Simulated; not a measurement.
# Magnetic state of Fe3S4 (Smythite) from several starts, part 2 of 2

Does Fe3S4 (Smythite) prefer parallel or opposed moments?

Plane-wave spin-polarised DFT; first run at LDA with U = 4.5 eV on Fe d; each input names its own settings.

So far, largest site moment (μB): step 3 (start 2: ferri +−−) 3.64; step 4 (run 3 (antiferro q=(0,0,1/2) +−+−−+)) 3.63.

In doubt: couplings from runs with rigid moments are approximate, which bears on exchange couplings and what follows from them.

### 5. Run 4 (antiferro q=(1/2,1/2,1/2) +−+−+−)

Level of this step: LDA with U = 4.5 eV on Fe d; plane-wave spin-polarised DFT, collinear, default PAW files, self-consistent single point.

The density is converged from the given moments; the state reached depends on that start.

To compare like with like, the orbital state of the lowest run so far is carried over.

The cell is doubled to 14 atoms to hold this order.

This run holds the same structure in another cell (a 11.673 → 23.346 Å, b 11.673 → 23.087 Å, c 23.346 → 23.087 Å, α 17.1 → 8.6°, β 17.1 → 8.5°, γ 17.1 → 8.5°).

Input file input.yaml:

```yaml
crystal:
  lattice:
    - [3.47, 2.003405434, 23.0]
    - [0.0, 2.003405434, 23.0]
    - [1.735, -1.0017027171, 23.0]
  atoms:
    - { symbol: Fe, position: [0.75, 0.5, 0.5], spin: 4.0 }
    - { symbol: Fe, position: [0.25, 0.5, 0.5], spin: -4.0 }
    - { symbol: Fe, position: [0.79145, 0.4171, 0.4171], spin: 4.0 }
    - { symbol: Fe, position: [0.29145, 0.4171, 0.4171], spin: -4.0 }
    - { symbol: Fe, position: [0.70855, 0.5829, 0.5829], spin: 4.0 }
    - { symbol: Fe, position: [0.20855, 0.5829, 0.5829], spin: -4.0 }
    - { symbol: S, position: [0.8556, 0.2888, 0.2888] }
    - { symbol: S, position: [0.3556, 0.2888, 0.2888] }
    - { symbol: S, position: [0.6444, 0.7112, 0.7112] }
    - { symbol: S, position: [0.1444, 0.7112, 0.7112] }
    - { symbol: S, position: [0.9365, 0.127, 0.127] }
    - { symbol: S, position: [0.4365, 0.127, 0.127] }
    - { symbol: S, position: [0.5635, 0.873, 0.873] }
    - { symbol: S, position: [0.0635, 0.873, 0.873] }
magnetization:
  spin_polarized: true
kpoints:
  mp_grid: { grid: [5, 10, 10] }
hamiltonian:
  xc: lda
  hubbard:
    occupation_matrices:
      a0_more:
        matrix:
          - [0.9754, 0.0, 0.0, 0.0, 0.0]
          - [0.0, 0.9773, 0.0, 0.0, -0.0083]
          - [0.0, 0.0, 0.9773, -0.0083, 0.0]
          - [0.0, 0.0, -0.0083, 0.9881, 0.0]
          - [0.0, -0.0083, 0.0, 0.0, 0.9881]
      a0_less:
        matrix:
          - [0.9581, 0.0, 0.0, 0.0, 0.0]
          - [0.0, 0.1954, 0.0, 0.0, 0.1091]
          - [0.0, 0.0, 0.1954, 0.1091, 0.0]
          - [0.0, 0.0, 0.1091, 0.1669, 0.0]
          - [0.0, 0.1091, 0.0, 0.0, 0.1669]
      a1_more:
        matrix:
          - [0.9977, 0.0, 0.0, 0.0, 0.0]
          - [0.0, 0.9912, 0.0, 0.0, 0.0045]
          - [0.0, 0.0, 0.9912, 0.0045, 0.0]
          - [0.0, 0.0, 0.0045, 0.9942, 0.0]
          - [0.0, 0.0045, 0.0, 0.0, 0.9942]
      a1_less:
        matrix:
          - [0.0851, 0.0, 0.0, 0.0, 0.0]
          - [0.0, 0.3954, 0.0, 0.0, -0.2017]
          - [0.0, 0.0, 0.3954, -0.2017, 0.0]
          - [0.0, 0.0, -0.2017, 0.2158, 0.0]
          - [0.0, -0.2017, 0.0, 0.0, 0.2158]
      a2_more:
        matrix:
          - [0.9977, 0.0, 0.0, 0.0, 0.0]
          - [0.0, 0.9912, 0.0, 0.0, 0.0045]
          - [0.0, 0.0, 0.9912, 0.0045, 0.0]
          - [0.0, 0.0, 0.0045, 0.9942, 0.0]
          - [0.0, 0.0045, 0.0, 0.0, 0.9942]
      a2_less:
        matrix:
          - [0.0851, 0.0, 0.0, 0.0, 0.0]
          - [0.0, 0.3954, 0.0, 0.0, -0.2017]
          - [0.0, 0.0, 0.3954, -0.2017, 0.0]
          - [0.0, 0.0, -0.2017, 0.2158, 0.0]
          - [0.0, -0.2017, 0.0, 0.0, 0.2158]
    sites:
      - { site: 0, l: d, u_eff: 4.5, starting_ns: [{ spin: up, occupation_matrix: a0_more }, { spin: down, occupation_matrix: a0_less }] }
      - { site: 1, l: d, u_eff: 4.5, starting_ns: [{ spin: up, occupation_matrix: a0_less }, { spin: down, occupation_matrix: a0_more }] }
      - { site: 2, l: d, u_eff: 4.5, starting_ns: [{ spin: up, occupation_matrix: a1_more }, { spin: down, occupation_matrix: a1_less }] }
      - { site: 3, l: d, u_eff: 4.5, starting_ns: [{ spin: up, occupation_matrix: a1_less }, { spin: down, occupation_matrix: a1_more }] }
      - { site: 4, l: d, u_eff: 4.5, starting_ns: [{ spin: up, occupation_matrix: a2_more }, { spin: down, occupation_matrix: a2_less }] }
      - { site: 5, l: d, u_eff: 4.5, starting_ns: [{ spin: up, occupation_matrix: a2_less }, { spin: down, occupation_matrix: a2_more }] }
    projectors: ortho-atomic
scf:
  occupations: { method: fermi_dirac, width: 0.05 }
  lower_state_search: "off"
checkpoint:
  write: ground.run
  compress: false
  write_wavefunctions: false
  write_every: 100000
```

Launch:

```
$ dft run input.yaml --threads 4 --pin off --max-ram 8192MiB --backend cpu --events-out ev --progress --plain --runs-dir out
```

Numbers of over 12 decimals in the logs are rounded to 6 here.

Log:

```text
[...]
Crystal: 14 atoms, lattice volume = 239.838 Å³
Basis set: ecut = 420 eV, 4655 PW (Γ), FFT grids on a1−a3, a2−a3, a3
Bands: 101, of which v1, the nominal top of the filled ones, is band 72 counted from 1 (71 counted from 0)
Symmetry: 12 space group operations
[...]
k-points: 58 of 500
[...]
Starting moments: Σ|m| = 24 μB on 6 of 14 sites
[...]
Free energy (F): -33461.971736 eV
[...]
Internal energy: -33461.902969 eV  (E = F + TS)
E sigma→0 (E₀):  -33461.937353 eV
Entropy (-TS):   -0.068767 eV (-4.912 meV/atom)
Fermi energy:    9.350055 eV
[...]
--- Specified on-site occupations, and those of the state reported ---
  electrons in the specified blocks: 38.2818 specified, 38.0484 found
[...]
and 4 further, of a largest change up to 0.0008
Occupation matrices written to <dir>
[key lines of the parts left out:]
SCF converged after 18 iterations
Magnetization: 0.0000 μB (72.0000 up, 72.0000 down)
```

The job ended after 40 s (4 threads of Arm Neoverse V1, shared host; peak memory 2.3 GiB).

The run ends antiferromagnetic, with moments up to 3.65 μB.

### 6. The states side by side

Lowest of the starts tried; no proof of the ground state. Ranking, by row:

```
                     typed order        final state  order kept  energy over the lowest (meV an atom)  energy (meV a magnetic atom)  largest moment (μB)  net moment (μB a cell)  atoms
                       ferri +--      ferrimagnetic         yes                                     0                             0                3.636                   -5.71      7
    antiferro q=(0,0,1/2) +-+--+  antiferromagnetic         yes                                 11.45                         26.73                 3.63                       0     14
antiferro q=(1/2,1/2,1/2) +-+-+-  antiferromagnetic         yes                                 81.22                         189.5                3.645                       0     14
```

### 7. Check by the couplings

Couplings from a run on the lowest state (rigid moments), the nearest shells, then any above a tenth of the largest J:

```
 pair  distance (Å)  mean J (meV)  range within the shell (meV)
Fe–Fe          2.86         -8.33                             0
Fe–Fe          3.47         -9.12                            17
Fe–Fe          4.50         -7.89                             0
Fe–Fe          5.72         -1.82                             0
Fe–Fe          6.01         0.628                          0.64
Fe–Fe          6.12        -0.454                             0
Fe–Fe          6.66         0.404                          0.61
Fe–Fe          6.69        -0.169                             0
Fe–Fe          6.94         -2.82                           4.3
Fe–Fe          8.30         -1.52                           4.8
```

With E = −Σ J e·e over ordered pairs, summed pair by pair out to 10.80 Å, the orders cost (meV a magnetic atom):

| typed order | self-consistent | from the couplings |
| --- | --- | --- |
| ferri +-- | 0.0 | 0.0 |
| antiferro q=(0,0,1/2) +-+--+ | 26.7 | -2.0 |
| antiferro q=(1/2,1/2,1/2) +-+-+- | 189.5 | 128.8 |

### 8. Summary of results

| Property | Result |
| --- | --- |
| lowest state found | ferrimagnetic (typed ferri +−−) |
| largest site moment in that state | 3.64 μB |
| net moment a cell in that state | -5.71 μB |
| next state | antiferromagnetic, 26.7 meV a magnetic atom higher |

In words: Of the runs that finished, the ferrimagnetic state from the start «ferri +−−» lies lowest, with moments up to 3.64 μB, 27 meV a magnetic atom below the next, an antiferromagnetic state. A coupling run on the lowest state with moments reads a negative rotation (-425 meV a cell at q = (0.00, 0.33, -0.33) of its cell, a point of a coarse mesh), so another order, collinear or not, may lie lower; for orders in the ranking the self-consistent energies outweigh this reading. The couplings rank the orders otherwise than the self-consistent runs; why was not tested. Not in the ranking, since the run did not finish: «ferro +++».

Caveats: Only free energies at a smearing of 0.05 eV are compared; with states at the Fermi level the differences shift at zero width. Only 3 distinct end states were reached, which is no proof of the ground state: further patterns and wavevectors are not in the ranking. The cell is a database entry; whether it is the phase that this substance takes at low temperature was not checked, so the results belong to this structure alone. This state has no gap, for one spin at least. Whether the real crystal is a metal was not checked: correlation or a distortion that this level or cell lacks can open a gap in such compounds, and a U can create order in a metal.

[Logs and program files are shortened in this print: banners, set-up blocks, solver, clock and traceback lines can be left out without a mark of their own.]

[Logs are printed without paths, hosts, clocks, repeated set-up lines and the standing remarks that a program may print on its own settings, such as how far it seeks lower states.]

[Hosts, paths, dates, database ids (printed as entryN), source tags and the programs' standing remarks are cut or masked in the printed files.]

[Where a cell is said to come from a database of computed structures, the database is the Materials Project.]
